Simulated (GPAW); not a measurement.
# The bulk plasmon of rock-salt CaO, estimated from valence-electron density and static dielectric constant

I want to know where the bulk plasmon of CaO should appear in an electron energy-loss spectrum, and how far it moves when the scattered electron transfers momentum. In the microscope this peak helps to identify the oxide and sets the multiple-scattering background under higher losses. I make the estimate by hand to see whether the maximum of a computed loss function can be read as the plasmon of all the valence electrons.

The cell volume comes from diffraction; the structure was taken from the Crystallography Open Database. The dielectric constant is computed, so the estimate is not independent of electronic-structure theory.

| quantity | symbol | value | unit | origin |
| --- | --- | --- | --- | --- |
| volume of the cell | V | 27.87 | Å³ | from the cell |
| valence electrons in the cell: 1 Ca × 2 + 1 O × 6 | N | 8 | – | counted from the periodic table |
| origin of the cell | cell | measured (diffraction) | – | structure |
| k-point mesh of the calculation | k | 12×12×12 | – | setting of the run |
| cutoff for local fields | E_LF | 60 | eV | setting of the run |
| broadening | η | 0.15 | eV | setting of the run |
| smallest momentum transfer computed | q_1 | 0.1884 | 1/Å | set by the mesh and the cell |
| static electronic dielectric constant along q, RPA with local fields | ε_∞ | 3.603 | – | computed [1] |
| highest computed band above the Fermi level | E_top | 26.9 | eV | computed [2] |
| width of the computed loss peak at six tenths of its height | w | 1.3 | eV | computed [2] |

[1] Computed: GPAW 26.7.0, DFT, PBE, plane-wave PAW (GPAW data sets), scalar-relativistic, linear-response TDDFT, optical limit.

[2] Computed: GPAW 26.7.0, DFT, PBE, plane-wave PAW (GPAW data sets), scalar-relativistic, linear-response TDDFT, finite momentum transfer.

Constants: ħ^2/2m_0 = 3.81 eV Å²; e^2/4πε_0 = 14.4 eV Å; a_B = 0.52918 Å.

## One resonance for all valence electrons

I start from an electron bound by a spring of frequency ω₀ in a field F:

m₀ d²x/dt² = −eF − m₀ω₀²x

With n such electrons per volume and E_P = ħω₀, the polarisation gives

ε(E) = 1 + (ħω_p)² / (E_P² − E²)

The loss function −Im(1/ε) peaks, for weak damping, where ε = 0. Free electrons have E_P = 0 and the zero lies at ħω_p. I count the Ca 4s and the O 2s and 2p electrons, and treat them all alike:

n = N/V = 8 / 27.87 Å³ = 0.2870 Å⁻³

(ħω_p)² = 8πn (e²/4πε₀)(ħ²/2m₀)

ħω_p = √(8π × 0.2870 Å⁻³ × 14.40 eV Å × 3.810 eV Å²) = 19.89 eV

CaO is an insulator, so its electrons are not free. I let one average resonance, the Penn gap, stand for all interband transitions. Setting E = 0 in ε(E) fixes it:

E_P = ħω_p / √(ε∞ − 1) = 19.89 eV / √(3.603 − 1) = 12.33 eV

The zero of ε then moves up:

E_pl(0) = √((ħω_p)² + E_P²) = √(19.89² + 12.33²) eV = 23.40 eV

## Movement with momentum transfer

For the dispersion I borrow the electron gas of the same density. Its density parameter is

r_s = (3/4πn)^(1/3) / a_B = (3 / (4π × 0.2870 Å⁻³))^(1/3) / 0.52918 Å = 1.78

and its Fermi wavenumber and energy, which are only measures of density in an insulator, are

k_F = (3π²n)^(1/3) = (3π² × 0.2870 Å⁻³)^(1/3) = 2.041 Å⁻¹

E_F = (ħ²/2m₀) k_F² = 3.810 eV Å² × (2.041 Å⁻¹)² = 15.87 eV

The Lindhard function at small q gives ω² = ω_p² + (3/5)v_F²q². Expanding the root,

ħω ≈ ħω_p + α ħ²q²/m₀

α = 3E_F / (5ħω_p) = 3 × 15.87 / (5 × 19.89) = 0.479

I add this shift unchanged to the bound-electron energy. Keeping the q² term under the root together with E_P² would make the coefficient about 15% smaller, which is immaterial at the q used here:

E_pl(q₁) = E_pl(0) + α ħ²q₁²/m₀

E_pl(q₁) = 23.40 eV + 0.479 × 2 × 3.810 eV Å² × (0.1884 Å⁻¹)² = 23.53 eV

The upward shift is only 0.13 eV. In the electron gas the mode survives until it meets the electron-hole pairs, whose upper edge is ħv_F q + ħ²q²/2m₀. I drop the q² terms of both the edge and the plasmon; their coefficients, 3.81 and 3.65 eV Å², nearly cancel. This leaves

q_c ≈ ω_p/v_F = 19.89 eV / (2 × 3.810 eV Å² × 2.041 Å⁻¹) = 1.28 Å⁻¹

In CaO, interband transitions can damp the mode below this q as well.

| step | symbol | value | unit |
| --- | --- | --- | --- |
| valence-electron density | n | 0.2870 | 1/Å³ |
| free-electron plasma energy | ħω_p | 19.89 | eV |
| density parameter | r_s | 1.78 | – |
| Fermi wavenumber | k_F | 2.041 | 1/Å |
| Fermi energy | E_F | 15.87 | eV |
| Penn gap | E_P | 12.33 | eV |
| plasmon energy at q = 0 | E_pl(0) | 23.40 | eV |
| dispersion coefficient | α | 0.479 | – |
| critical wavenumber | q_c | 1.28 | 1/Å |
| plasmon energy at the smallest q | E_pl(q_1) | 23.53 | eV |

## Against the computed loss function

The reference is the maximum of the smoothed loss function at q₁, computed in the RPA with local fields on PBE bands. It is not a measurement. I use only the position and width of this one peak. The rest of the loss curve at q₁ and the curves computed at larger momentum transfers are left out here.

| quantity | estimate | reference | unit | estimate less reference |
| --- | --- | --- | --- | --- |
| plasmon energy at the smallest q, against the maximum of the smoothed loss function (RPA with local fields) | 23.53 | 12.3 (a) | eV | +11.2 (+91 %) |
| free-electron value alone | 19.89 | 12.3 (a) | eV | +7.59 (+62 %) |

(a) Full calculation, as in [2].

The estimate is 11.2 eV too high, nearly a factor of two. The computed peak is 1.3 eV wide at six tenths of its height, so smoothing and the jaggedness of the raw curve cannot explain the miss. The Penn gap falls almost on the reference, but that is no success: at E_P the model's ε has its pole, and the loss vanishes there.

A better dielectric constant would not help. Whatever ε∞ > 1 I insert, the one-resonance model keeps the plasmon above ħω_p, which is itself 7.59 eV too high. The electron count is a more serious doubt, since the O 2s electrons are bound much more deeply than the 2p. At fixed ε∞ the estimate scales as √N, so dropping them lowers it by about 13%, or 3 eV. That is shown by the formula, and it is not enough.

What fails is the single resonance. The O 2p electrons have strong transitions into Ca 3d-like conduction states at fairly low energy, while other transitions, including those from O 2s and Ca 3p, lie higher. Suppose the higher group only supplies a constant background ε_b below its own resonances, and the lower group has strength S at E₁:

ε(E) = ε_b + S / (E₁² − E²), with ε∞ = ε_b + S/E₁²

The zero is now at

E = E₁ √(ε∞/ε_b)

For ε_b = 1 this is the Penn result again. With a trial ε_b of 2, a lower group near 9 eV would already put the zero near 12 eV. The direction of this effect is argued from the model; the split between the groups is my conjecture. The background really rises with energy, which pulls the zero lower still. Transitions above the highest computed band would add to it, so including them would lower the computed peak slightly, not lift it towards the estimate.

The reference has its own doubt. PBE makes the gap of such an oxide too small, typically by a few eV, so the real loss peak probably lies somewhat higher than the computed one. This could remove only part of the discrepancy.

I therefore read the 12.3 eV maximum as a plasmon of the lower transition group, screened by the rest. This reading is untested: I have not checked whether the real part of the computed ε passes through zero near that energy. Nor do I call the maximum the main loss peak of CaO. The Ca 3p electrons, which the calculation includes but my count of eight does not, give a strong loss of their own at higher energy. Above about 26.9 eV the computed curve also lacks part of the transitions from O 2p, because the bands end there, so it cannot safely rank the peaks of the full spectrum. The 23.4 eV estimate describes a mode in which all eight electrons respond together; to look for such a mode as a separate peak, one would have to examine the rest of the loss curve, which I have not done. The predicted upward dispersion is untested too, since I compare at q₁ only. How far the 12.3 eV peak moves therefore stays open here; the curves at larger momentum transfers are the place to look. I would not borrow the electron-gas dispersion for this peak, because its movement depends on how the interband transitions change with q, not on the Fermi velocity of an electron gas.

Wall times in the study that this comes from, which may hold more runs than are used here (GPAW, PBE, CaO, 2 atoms, cutoff 500 eV), all on 1 thread of Arm Neoverse V2, shared host:

| run | k-mesh | local-field cutoff | wall time |
| --- | --- | --- | --- |
| SCF | 8×8×8 | – | 4.9 s |
| states at fixed density | 12×12×12 | – | 20 s |
| dielectric function | 12×12×12 | 60 eV | 5.1 s |
| loss spectrum | 12×12×12 | 60 eV | 17 s |

Each time is that of one step. Some steps read the files of earlier runs, which need not all be listed here.
